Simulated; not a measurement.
# BP (F-43m): Ba_B, q = −1, part 2 of 2

Aim: the structure, spin and electronic states of Ba_B in BP (F-43m) with charge −1. The model is a cell of 54 host atoms with 1 B taken out and 1 Ba put in.

Plane-wave PAW DFT, r2SCAN; relaxation and single points of a defect supercell at fixed charge in a uniform background.

So far: The starting structure; Geometry, r2SCAN.

**3. Levels and charges at this geometry**

Level of this step: plane-wave PAW DFT, r2SCAN; single point of a charged defect supercell on the structure relaxed with r2SCAN; PAW set soft_1.

This run also reports how far each state near the gap is spread.

Input file qm1.point/input.yaml:

```yaml
crystal:
  checkpoint: "../qm1.relax.run"
  host: checkpoint
total_charge: -1
basis:
  ecutwfc: 500
  xc_grid: 2
hamiltonian:
  xc: r2scan
  pseudopotentials: { kind: paw, paw: { folder: soft_1 } }
kpoints:
  mp_grid: { grid: [2, 2, 2], shift: [0.5, 0.5, 0.5] }
scf:
  occupations: { method: fixed }
  max_iter: 80
output:
  forces: true
  eigenvalues: true
  charged_corrections:
    epsilon: 9.31
    static_epsilon: 9.42
    defect_position: [0.666667, 0.333333, 0.666667]
  eigenstates: { localisation: true }
  populations: true
  band_densities: [{ bands: [v1, v1] }, { bands: [c1, c1] }]
  write_density: true
  write_potential: true
  volumetric_format: npy
  elf: true
checkpoint:
  read: "../qm1.relax.run"
  write: "../qm1.point.run"
  compress: false
  write_wavefunctions: false
  write_every: 100000
```

The run is started by

```sh
dft run input.yaml --threads 4 --pin off --max-ram 7536MiB --backend cpu --events-out ev --progress --plain --runs-dir out
```

Numbers of over 12 decimals in the logs are rounded to 6 here.

What it wrote:

```text
[...]
crystal.checkpoint: the structure is that of <dir>, a `relax` run, at its step 13: its result, under r2scan at a charge of -1 e; 54 atoms read, 0 with a starting moment; crystal.structure_sha256 for this input is
[...]
Crystal: 54 atoms, lattice volume = 630.129 Å³
Basis set: ecut = 500 eV, 16049 PW (Γ), exchange–correlation on 144×144×144 points (8 copies of the dense FFT grid, shifted against one another)
Bands: 166, of which v1, the nominal top of the filled ones, is band 112 counted from 1 (111 counted from 0)
Symmetry: 1 space group operations
[...]
k-points: 4 of 8 (time reversal used)
[...]
SCF iter   1: F=—  HF=-30538.683440 eV  |F-HF|=—  |Δ(HF+E_count)|=         —  Δρ=5.97e-7  dr2=2.48e-9  dr2_τ=4.67e-11  ethr=3.52e-12  ⟨swp⟩=3.0  Hψ=1558  notcnv=0
[...]
SCF iter   2: F=-30538.683440 eV  HF=-30538.683440 eV  |F-HF|=3.89e-10  |Δ(HF+E_count)|=  6.95e-10  Δρ=3.94e-7  dr2=1.06e-9  dr2_τ=1.97e-11  ethr=1.11e-12  ⟨swp⟩=8.0  Hψ=2932  notcnv=0
SCF 1 converged in 2 iterations: F = -30538.683440 eV  dr2 = 1.06e-9
[...]
SCF converged after 2 iterations
Free energy (F): -30538.683440 eV
[...]
Internal energy: -30538.683440 eV  (E = F + TS)
E sigma→0 (E₀):  -30538.683440 eV
Fermi energy:    10.708585 eV
[...]
--- Forces (eV/Å), atoms counted from 1 ---
  atom   1  B      0.00097843     0.00204529    -0.00263873
  atom   2  P      0.00340820    -0.00560131    -0.00133006
  [... 2 atoms left out ...]
  atom   5  B     -0.00204143     0.00366811     0.00020224
  [... 3 atoms left out ...]
  atom   9  B     -0.00306553     0.00291975     0.00180153
  [... 1 atom left out ...]
  atom  11  B     -0.00273214     0.00411729     0.00230277
  [... 10 atoms left out ...]
  atom  22  P     -0.00194147     0.00362785     0.00228800
  [... 1 atom left out ...]
  atom  24  P     -0.00212626     0.00152051    -0.00174475
  [... 3 atoms left out ...]
  atom  28  P     -0.00105913     0.00107499     0.00171694
  [... 11 atoms left out ...]
  atom  40  P     -0.00118005    -0.00232826    -0.00379785
  atom  41  B      0.00125805    -0.00287354    -0.00117538
  [... 3 atoms left out ...]
  atom  45  B      0.00186964    -0.00089205    -0.00444266
  [... 1 atom left out ...]
  atom  47  Ba     0.00419275    -0.00618216     0.00088608
  [... 7 atoms left out ...]
  max |Σ_I F_I| component: 7.14e-4 eV/Å
--- Charged-cell corrections in eV (Makov–Payne, q = -1.000 e, ε = 9.310 of the electrons, 9.420 with the ions) ---
[...]
E_corr1          = +0.260537  (monopole, q²α_M/2εL)
  F Makov-Payne    = n/a  (the rows are of the electrons' constant alone; dft place-levels tells what screens the charge)
[...]
--- Band table (eV) ---
[...]
[... further k-points left out ...]
--- Löwdin populations: 54 sites ---
  site symbol       q [e]
     0      B      3.6521
     1      P      4.2335
  [... 2 atoms left out ...]
     4      B      3.6972
  [... 3 atoms left out ...]
     8      B      3.6973
  [... 1 atom left out ...]
    10      B      3.7013
  [... 10 atoms left out ...]
    21      P      4.6997
  [... 1 atom left out ...]
    23      P      4.7192
  [... 3 atoms left out ...]
    27      P      4.7201
  [... 11 atoms left out ...]
    39      P      4.8297
    40      B      3.7421
  [... 3 atoms left out ...]
    44      B      3.7421
  [... 1 atom left out ...]
    46     Ba      8.0901
  [... 7 atoms left out ...]
  spilling = 0.011154 (of n_electrons = 224.000000)
--- Band densities, each state counted as filled ---
  window                                       electrons  max residual (eV)  cut levels
  bands: [v1, v1]                               2.000000             2.3e-9           0
  bands: [c1, c1]                               2.000000             8.6e-6           0
```

It took 10 s on 4 threads of Intel Xeon 6975P-C (Granite Rapids), shared host; peak memory 2.7 GiB.

States next to the filling edge at the first k-point, on the run's own zero (eigenstates.tsv). The participation number counts the atoms that a state is spread over, of 54; bands count from 0.

```tsv
spin	band	energy (eV)	occupation	participation	largest share on	share
both	106	8.827	2.00	18.5	P40	0.15
both	107	9.030	2.00	43.4	P28	0.05
both	108	9.222	2.00	49.1	P24	0.03
both	109	9.921	2.00	15.7	P22	0.20
both	110	10.114	2.00	22.0	P40	0.14
both	111	10.236	2.00	21.9	P28	0.11
both	112	11.576	0.00	50.5	P4	0.03
both	113	11.596	0.00	48.9	P28	0.03
both	114	11.644	0.00	48.8	P22	0.03
both	115	11.864	0.00	43.9	P48	0.04
both	116	11.906	0.00	43.3	P48	0.03
```

Under r2SCAN at the first k-point of a 2×2×2 shifted mesh, the highest filled state is spread over 22 of 54 atoms, and the lowest empty one, 1.34 eV above it, is spread over 51 of 54 atoms.

Löwdin populations of the atoms near the centre, and their excess over far atoms of the same element, which can also hold differences between inequivalent host sites (the log counts sites from 0):

```tsv
atom	distance from the centre (Å)	electrons	excess
Ba47	0.55	8.090	-
P40	2.18	4.830	0.560
P28	2.80	4.720	0.451
P24	2.80	4.719	0.450
P22	2.83	4.700	0.430
B5	3.23	3.697	0.047
B9	3.24	3.697	0.047
B41	3.24	3.742	0.092
```

Smooth density of the highest filled band in the ac plane at fractional y = 0.333, through the centre, with atoms of B and Ba within 0.45 Å of it.

Ten steps, logarithmic in the rise over the least value, from '_' (0.02 × 1e-2 Å⁻³) to '@' (4.74 × 1e-2 Å⁻³), each cell a mean:
```
::::::..::========--++********++++++****==------::::::
..::....::==++++==..--**########**++++**++++++++==::..
____....::==++++==::..==**######**++======++****++--..
______..--==++++==::__..--++******++--::--====++==::__
........::--====--::..____::==++++++--::::::----::....
----......::--==::__......--==++++++++--::::::::::::::
====--..____::----..--------==++++++++++----::::----==
==**++::__..::::--==++++++==--==++========----------==
==****==..--==++++++******++==--++++==--::--------::::
==****++--==++**++++++********++++****++--::------::::
::==++======++**++----==++******++++++++--::--====--::
::::--------++++==::::--==++****++======------====--::
..........::======::::======++++**++====--::----==--::
::::::..____::====--::--====--==++****++----::--==--::
--====::____..--======::::::--==++**##**++==------====
++##**==::..----====++==::..==**%%######**++==----==++
++####**==--==++++==++++==--==##@@@@@@**++++++==::::--
==******==--++++++======++====**%%@@@@%%++--++++--..::
--====--::==****++--::----++++++++######++----====::..
..::::....==****++::..::::--++####++--==--::::----::..
________..==****++::::====::==##%%%%**--........::::..
__________::++****==..==++==::**@@@@%%**--______......
....__......::==++**==::====----##@@@@##==..______....
..::....::------==++**++------::==**##**==::..____....
```
Columns run along a (9.6 Å), rows up along c (9.6 Å). Atoms in or near the plane, at fractional coordinates: B at (0.00, 0.00), B at (0.00, 0.33), B at (0.00, 0.67), B at (0.33, 0.01), B at (0.33, 0.33), B at (0.33, 0.67), B at (0.67, 0.00), B at (0.67, 0.33), Ba at (0.60, 0.69).

Smooth density of the lowest empty band in the ac plane at fractional y = 0.333, through the centre, with atoms of B and Ba within 0.45 Å of it.

Ten steps, logarithmic in the rise over the least value, from '0' (0.03 × 1e-2 Å⁻³) to '9' (2.04 × 1e-2 Å⁻³), each cell a mean:
```
566566555677666556676556533
566556655566435556776556542
466666655554314556666556654
456677666543213555555456765
556666666654224555444445665
555666678875434554334444666
544556778997555555424555577
433346787998666556633565566
444434677798667656763566555
445664456777667765664467644
445676445677667765554356644
554567644567887765444345556
655456544567888766554333456
765555555667788877776433567
766555666776777788987644567
665556666666666677898765556
444456654554455567777666554
443246654565455456775566654
333103555556667556676566664
433310245556677754566666654
444443224566667764455666554
665555544567776665455555555
776655665677887666555555556
677666666677777666566555445
```
Columns run along a (9.6 Å), rows up along c (9.6 Å). Atoms in or near the plane, at fractional coordinates: B at (0.00, 0.00), B at (0.00, 0.33), B at (0.00, 0.67), B at (0.33, 0.01), B at (0.33, 0.33), B at (0.33, 0.67), B at (0.67, 0.00), B at (0.67, 0.33), Ba at (0.60, 0.69).

Valence density in the ac plane at fractional y = 0.333, through the centre, with atoms of B and Ba within 0.45 Å of it. It is the smooth field of the valence electrons, not physical close to the nuclei.

Values in e/Å³, 13 rows by 16 columns, each cell a mean:
```
0.6 0.7 0.6 0.6 0.7 0.6 0.6 0.5 0.4 0.5 0.6 0.6 0.7 0.6 0.6 0.7
0.3 0.3 0.5 0.6 0.6 0.4 0.3 0.3 0.3 0.3 0.2 0.2 0.3 0.5 0.6 0.6
0.3 0.1 0.1 0.4 0.6 0.4 0.2 0.4 0.9 0.9 0.5 0.1 0.1 0.2 0.5 0.6
0.5 0.3 0.2 0.3 0.6 0.6 0.3 0.4 1.2 0.9 1.1 0.5 0.1 0.1 0.4 0.7
0.6 0.7 0.5 0.5 0.8 0.6 0.6 0.3 0.6 1.1 1.2 1.0 0.3 0.4 0.5 0.7
0.5 0.5 0.6 0.6 0.7 0.5 0.5 0.5 0.4 0.4 0.6 0.5 0.3 0.5 0.6 0.6
0.3 0.1 0.2 0.5 0.6 0.3 0.2 0.3 0.4 0.4 0.2 0.1 0.1 0.2 0.5 0.6
0.5 0.2 0.1 0.3 0.6 0.6 0.2 0.1 0.3 0.6 0.6 0.3 0.1 0.1 0.4 0.7
0.6 0.6 0.4 0.4 0.6 0.6 0.6 0.4 0.3 0.6 0.6 0.6 0.5 0.3 0.4 0.7
0.6 0.6 0.7 0.6 0.7 0.6 0.6 0.6 0.6 0.7 0.7 0.6 0.6 0.6 0.6 0.7
0.3 0.2 0.3 0.6 0.6 0.4 0.2 0.2 0.5 0.6 0.5 0.3 0.2 0.4 0.6 0.6
0.3 0.1 0.1 0.4 0.7 0.5 0.2 0.2 0.3 0.6 0.7 0.3 0.1 0.1 0.4 0.7
0.5 0.4 0.2 0.3 0.6 0.6 0.5 0.4 0.4 0.6 0.7 0.6 0.3 0.2 0.4 0.6
```
Columns run along a (9.6 Å), rows up along c (9.6 Å). Atoms in or near the plane, at fractional coordinates: B at (0.00, 0.00), B at (0.00, 0.33), B at (0.00, 0.67), B at (0.33, 0.01), B at (0.33, 0.33), B at (0.33, 0.67), B at (0.67, 0.00), B at (0.67, 0.33), Ba at (0.60, 0.69).

From the caveats of place-levels on the r2SCAN run of this state at a 2×2×2 shifted mesh, each cut to its opening words:

- charge −1: it parts from the run at its places by a charge that spreads by about 2.2 Å along one vector (1.4 Å or more is wide), by its potential at epsilon 9.31, taken [...]
- charge −1: its alignment with the host at atomic sites is doubtful: the mean over the far sites moves by +0.1400 eV from their farther parts to their nearer, more than [...]

**4. What came out**

| Quantity | Value |
| --- | --- |
| charge | −1 |
| total moment | none, the run has no spin polarisation |
| energy gained in the first finished relaxation of this state as set up | 23.88 eV, from the randomly displaced start |
| largest displacement from the ideal sites | 0.87 Å |
| neighbours of Ba47 | P 2.68, P 2.69, P 2.69, P 2.73, B 2.83, B 2.85, B 2.85 Å |
| move of Ba47 off its site | 0.55 Å |
| highest filled state at the first k-point | spread over 22 of 54 atoms |
| lowest empty state at the first k-point | 1.34 eV above it, spread over 51 of 54 atoms |

What this shows: At charge −1 the cell relaxes by 23.88 eV from its start (a figure that depends in part on that start) in its first finished relaxation; after the last one (r2SCAN) atoms stand up to 0.87 Å from the ideal sites; at the first k-point the highest filled state is spread over 22 of 54 atoms and the lowest empty one lies 1.34 eV above it. place-levels (r2SCAN) holds charge −1 at 0 μB (lowest) and 2 μB (0.99 eV over the lowest), and puts (0/−1) at 1.04 eV above the valence top, with a gap of 1.41 eV. The energy fell by 23.881 eV from the randomly displaced start; against the sites as typed, P22 ends farthest off, by 0.87 Å. Against a neutral run at the same places, place-levels reads the difference in charge as wide (2.22 Å where it is widest against the cell, wide from 1.36 Å); the carrier so read can be that of either run. Keep in mind: r2SCAN makes the gap too small and tends to spread out bound carriers; spin–orbit coupling, which can matter with heavy atoms, is left out.

[Logs are printed without paths, hosts, clocks, repeated set-up lines and the standing remarks that a program may print on its own settings, such as how far it seeks lower states.]

[Hosts, paths, dates, database ids (printed as entryN), source tags and the programs' standing remarks are cut or masked in the printed files.]

[A defect's name tells the site on which it was built; relaxed atoms can leave that site.]

[For some hosts the program warned that the k-mesh of the response run may be too coarse for force constants and the static dielectric constant; such warnings are not shown here.]
